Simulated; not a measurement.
## Optical response of a layer of TiO2 (model structure)

Aim: how much light one layer of TiO2 (model structure) absorbs, and at which energies. The structure is a model built here, which may or may not match a known phase.

Main program and level: unnamed code; DFT, PBE, plane-wave PAW, default files, scalar-relativistic, independent-particle optical response without local fields.

Report form: the programs' logs are mostly left out.

## Step 1: The structure

The cell holds 3 atoms: 1 Ti and 2 O. Cell: a = 2.765 Å, b = 2.765 Å, c = 28.414 Å, α = 90.0°, β = 90.0°, γ = 120.0°. All S replaced by O in a single layer of TiS2. Vacuum lies along c. The height across the vacuum is the one that the program set for its solve, not the one typed.

## Step 2: Relaxation

Spectra hang on bond lengths, so the cell is first brought to its minimum.

This step: DFT, PBE, plane-wave PAW, default files, scalar-relativistic, relaxation.

input.yaml reads:

```yaml
crystal:
  lattice:
    - [2.76464216, 0.0, 0.0]
    - [-1.38232108, 2.39425035, 0.0]
    - [0.0, 0.0, 18.8475]
  atoms:
    - { symbol: Ti, position: [0.0, 0.0, 0.5] }
    - { symbol: O, position: [0.33333333, 0.66666667, 0.43879176] }
    - { symbol: O, position: [0.66666667, 0.33333333, 0.56120824] }
  periodic: [true, true, false]
kpoints:
  mp_grid: { grid: [11, 11, 1] }
scf:
  occupations: { method: fermi_dirac, width: 0.05 }
hamiltonian:
  xc: pbe
  pseudopotentials: { kind: paw }
output:
  forces: true
  stress: true
relax:
  f_tol: 0.02
  max_steps: 50
  cell: {}
```

Started as:

```sh
> dft run input.yaml --threads 4 --pin off --max-ram 8192MiB --backend cpu --events-out ev --progress --plain --runs-dir out
```

It took 5.1 s on 4 threads of Intel Xeon 6975P-C (Granite Rapids), shared host; peak memory 0.56 GiB; 17 s of CPU time.

With the open boundary the program solves in a cell lengthened to 28.4 Å along the normal; volumes below are of that cell.

Relaxation path:

| step | energy less that of the first step (eV) | largest force component (eV/Å) | volume (Å³) |
| --- | --- | --- | --- |
| 1 | 0.0000 | 2.0866 | 188.08 |
| 2 | -0.7156 | 0.3888 | 206.75 |
| 3 | -0.7822 | 0.0607 | 215.03 |
| 4 | -0.7834 | 0.0321 | 216.74 |
| 5 | -0.7834 | 0.0021 | 216.94 |
| 6* | -0.8410 | 0.0015 | 216.94 |
| 7 | -0.8436 | 0.0007 | 219.42 |
| 8 | -0.8434 | 0.0027 | 219.88 |
| 9* | -0.8455 | 0.0028 | 219.88 |

Relaxation steps marked * repeat the geometry before them on a plane-wave basis chosen anew for their cell, so energy and pressure can jump there.

Forces are held to the 12 operations that the run works with; a distortion that breaks them can't arise in this run.

```
cell as run  before  after  change
      a (Å)   2.765  2.989  +8.1 %
      b (Å)   2.765  2.989  +8.1 %
```

The atoms that moved most (Å, along periodic axes as changes of fractional coordinates times the final cell, across vacuum about the mean position):

```
atom     dx     dy      dz  length
  O3  0.000  0.000  -0.189   0.189
  O2  0.000  0.000   0.189   0.189
```

The relaxed structure:

```cif
data_structure
_symmetry_space_group_name_H-M 'P 1'
_symmetry_Int_Tables_number 1
_cell_length_a 2.9892
_cell_length_b 2.9892
_cell_length_c 28.4145
_cell_angle_alpha 90.000
_cell_angle_beta 90.000
_cell_angle_gamma 120.000
_cell_volume 219.88
loop_
_atom_site_label
_atom_site_type_symbol
_atom_site_fract_x
_atom_site_fract_y
_atom_site_fract_z
_atom_site_occupancy
Ti1 Ti 0.00000 0.00000 0.33165 1
O2 O 0.33333 0.66667 0.29769 1
O3 O 0.66667 0.33333 0.36562 1
```

The relaxation ends with a largest force component of 0.0028 eV/Å.

## Step 3: Ground state and bands

The self-consistent density comes first; it also tells whether there is a gap, which decides the occupations and the need for a Drude term.

This step: DFT, PBE, plane-wave PAW, default files, scalar-relativistic, ground state.

The cell differs from the one that the last finished run ended in (c 28.414 → 16.930 Å).

input.yaml reads:

```yaml
crystal:
  lattice:
    - [2.9891944467, 0.0, 0.0]
    - [-1.4945972233, 2.5887183277, 0.0]
    - [0.0, 0.0, 16.93]
  atoms:
    - { symbol: Ti, position: [0.0, 0.0, 0.5] }
    - { symbol: O, position: [0.3333333333, 0.6666666667, 0.44299685] }
    - { symbol: O, position: [0.6666666667, 0.3333333333, 0.55700315] }
kpoints:
  mp_grid: { grid: [10, 10, 1] }
  band_path:
    path:
      - [0.0, 0.0, 0.0]
      - [0.5, 0.0, 0.0]
      - [0.33333333, 0.33333333, 0.0]
      - [0.0, 0.0, 0.0]
    npoints: 20
scf:
  occupations: { method: fermi_dirac, width: 0.05 }
  n_extra_bands: 7
hamiltonian:
  xc: pbe
  pseudopotentials: { kind: paw }
output:
  forces: true
  stress: true
  populations: true
  write_bands: true
```

Elapsed: 0.85 s, on 4 threads; peak memory 0.46 GiB; 2.8 s of CPU time.

This step gave:

```
free energy                  : -3638.3184 eV
Fermi energy                 : -2.904 eV
gap by band count            : 2.720 eV
electrons                    : 24
symmetry operations          : 12
gap on the k-mesh            : 2.720 eV
gap on the path              : 2.706 eV
least direct gap on the path : 2.891 eV
```

There is a gap, 2.71 eV on the path, so no carriers' term is needed.

The electronic bands at the labelled points (eV, zero at the Fermi level; v1 is the highest filled band, c1 the lowest empty one):

```
  point     v4     v3     v2     v1    c1    c2    c3    c4
      Γ  -5.01  -2.04  -1.57  -1.57  1.32  1.32  3.02  5.50
halfway  -4.38  -3.42  -2.39  -1.44  1.71  2.17  2.74  4.53
      M  -3.94  -3.08  -2.60  -2.04  1.56  2.35  2.42  4.93
halfway  -3.39  -3.33  -2.88  -2.14  1.63  2.43  2.50  4.93
      K  -4.16  -2.83  -2.83  -2.46  1.53  2.59  2.59  4.89
halfway  -4.23  -3.30  -2.89  -1.41  2.01  2.14  2.62  4.67
      Γ  -5.01  -2.04  -1.57  -1.57  1.32  1.32  3.02  5.50
```

## Step 4: Spectrum

The spectrum is a sum over vertical transitions between filled and empty bands at the fixed density, so many empty bands are needed.

This step: DFT, PBE, plane-wave PAW, default files, scalar-relativistic, independent-particle optical response without local fields.

input.yaml, the sections that differ from step 3:

```yaml
kpoints:
  mp_grid: { grid: [10, 10, 1] }
scf:
  occupations: { method: fixed }
output:
  optics:
    e_range: [0, 20]
    de: 0.05
    sigma: 0.1
    nscf_kmesh: { grid: [18, 18, 1] }
    bands: { spectra_wanted_up_to: 20 }
# crystal, hamiltonian: as in step 3
```

It took 5.9 s on 4 threads; peak memory 0.84 GiB; 21 s of CPU time.

This step gave:

```
static polarisability along x                         : 2.303 Å
onset (0.5 % absorbance, or the direct gap if higher) : 2.891 eV
strongest absorbance peak                             : 7.161 eV
peak absorbance                                       : 18.14 %
least direct gap on the mesh                          : 2.891 eV
bands summed                                          : 47
spectra valid up to                                   : 26.44 eV
program's estimate of the k-sum error in Im epsilon   : 0.08 %
electrons in the f-sum                                : 13.23
```

The absorbance of the free sheet, E ∥ x or y has structure finer than the step of the table below, so its rows give means over 0.5 eV, whole bins alone (the curve runs from 0 to 20 eV). Peaks (eV: height): 3.70: 7.12, 4.40: 12.9, 5.50: 9.51, 6.05: 16.6, 7.15: 18.1, 7.95: 15.8, 9.75: 8.30.

The absorbance of the free sheet, E ∥ x or y by photon energy; means over each step:

photon energy (eV), absorbance of the free sheet, E ∥ x or y (%) and a bar:
```
      2.0        0.0 
      2.5        0.0 
      3.0        2.7 #####
      3.5        6.0 ###########
      4.0        5.6 ##########
      4.5       10.1 ##################
      5.0        7.0 #############
      5.5        6.9 #############
      6.0       10.8 ####################
      6.5       13.0 ########################
      7.0       16.4 ##############################
      7.5       10.8 ####################
      8.0       10.9 ####################
      8.5        4.6 ########
      9.0        4.4 ########
      9.5        4.5 ########
     10.0        3.4 ######
     10.5        1.4 ##
     11.0        1.1 ##
     11.5        1.1 ##
     12.0        1.1 ##
     12.5        1.3 ##
     13.0        1.8 ###
     13.5        2.3 ####
     14.0        2.6 #####
     14.5        3.1 ######
     15.0        3.3 ######
     15.5        4.4 ########
     16.0        4.6 ########
     16.5        4.1 #######
     17.0        4.7 #########
     17.5        5.1 #########
     18.0        5.6 ##########
     18.5        5.4 ##########
     19.0        5.7 ##########
     19.5        5.6 ##########
```

The Im polarisability per area, E ∥ x or y has structure finer than the step of the table below, so its rows give means over 1 eV, whole bins alone (the curve runs from 0 to 20 eV). Peaks (eV: height): 3.6: 3.29, 4.4: 5.30, 5.5: 3.01, 6.0: 5.21, 7.2: 4.93, 8.0: 3.75, 9.8: 1.46.

The Im polarisability per area, E ∥ x or y by photon energy; means over each step:

```
photon energy (eV)  Im polarisability per area, E ∥ x or y (Å)
                 2                                           0
                 3                                        1.39
                 4                                        3.16
                 5                                        2.50
                 6                                        3.06
                 7                                        3.94
                 8                                        1.93
                 9                                       0.788
                10                                       0.583
                11                                       0.169
                12                                       0.146
                13                                       0.214
                14                                       0.307
                15                                       0.383
                16                                       0.456
                17                                       0.445
                18                                       0.509
                19                                       0.474
```

Table of Re polarisability per area, E ∥ x or y by photon energy:

photon energy (eV), Re polarisability per area, E ∥ x or y (Å) and a bar from the least value:
```
        0       2.30 ####################
        1       2.40 #####################
        2       2.80 ######################
        3       4.57 ##############################
        4       2.87 #######################
        5       1.18 ###############
        6       3.42 #########################
        7      -0.01 ##########
        8      -2.37 
        9      -1.41 ####
       10      -1.29 #####
       11      -0.58 ########
       12      -0.27 #########
       13      -0.06 ##########
       14       0.02 ##########
       15       0.06 ##########
       16      -0.01 ##########
       17      -0.01 ##########
       18       0.00 ##########
       19      -0.11 ##########
       20      -0.22 #########
```

## Step 5: Static response with local fields

Perturbation theory gives the static response with local fields and the functional's kernel, and it needs no empty bands.

This step: DFT, PBE, plane-wave PAW, default files, scalar-relativistic, static field response by perturbation theory with local fields.

input.yaml, the sections that differ from step 4:

```yaml
crystal:
  lattice:
    - [2.9891944467, 0.0, 0.0]
    - [-1.4945972233, 2.5887183277, 0.0]
    - [0.0, 0.0, 16.93]
  atoms:
    - { symbol: Ti, position: [0.0, 0.0, 0.5] }
    - { symbol: O, position: [0.3333333333, 0.6666666667, 0.44299685] }
    - { symbol: O, position: [0.6666666667, 0.3333333333, 0.55700315] }
  periodic: [true, true, false]
dielectric: {}
# kpoints, scf, hamiltonian: as in step 4
# output: removed
```

Wall time 10 s (4 threads); peak memory 0.91 GiB; 37 s of CPU time.

This step gave:

* static polarisability along x: 2.265 Å

Polarisability per area with local fields (Å):

```
2.26 0.00 0.00
0.00 2.26 0.00
0.00 0.00 0.24
```

Diagonal elements. Born, by row:

```
atom  Z*xx (e)  Z*yy (e)  Z*zz (e)
 Ti1      7.03      7.03     0.698
  O2    -3.515    -3.515    -0.349
  O3    -3.515    -3.515    -0.349
```

The principal values of the polarisability per area with local fields are 0.24, 2.26 and 2.26 Å.

## Step 6: Outcome

```json
{
  "gap on the path": "2.71 eV",
  "least direct gap on the path": "2.89 eV",
  "static polarisability along x": "2.30 Å",
  "onset (0.5 % absorbance, or the direct gap if higher)": "2.89 eV",
  "strongest absorbance peak": "7.16 eV",
  "peak absorbance": "18.1 %",
  "static polarisability along x (static response with local fields)": "2.26 Å"
}
```

What this shows: At this level (PBE, independent particles) the TiO2 sheet has a static in-plane polarisability of 2.30 Å (2.26 Å with local fields) and absorbs 0.0 % of green light at normal incidence. The gap is indirect (2.71 eV), so absorption without phonons can begin only at the direct gap of 2.89 eV. Lines 0.1 eV wide carry a tail of absorption under the direct gap, past the threshold already at 2.82 eV. In the base run the highest peak of the absorbance is 18.1 % of normally incident light, at 7.16 eV (E ∥ x, up to 20 eV). With local fields and the functional's kernel the static response is 2.26 against 2.30 for independent particles (-2 %). In the base spectrum excitons and phonon-assisted transitions are missing, and so are local fields; PBE gaps are as a rule too small, which pulls the onset down and the polarisability up. In the base run ε includes the program's bounded estimate of what the bands above those summed add. In the base run the cell is 16.9 Å high, and the in-plane polarisability is (ε − 1) times that height over 4π; a run in another cell uses its own height.

[Logs are printed without paths, hosts, clocks, repeated set-up lines and the standing remarks that a program may print on its own settings, such as how far it seeks lower states.]

[Hosts, paths, dates, database ids (printed as entryN), source tags and the programs' standing remarks are cut or masked in the printed files.]
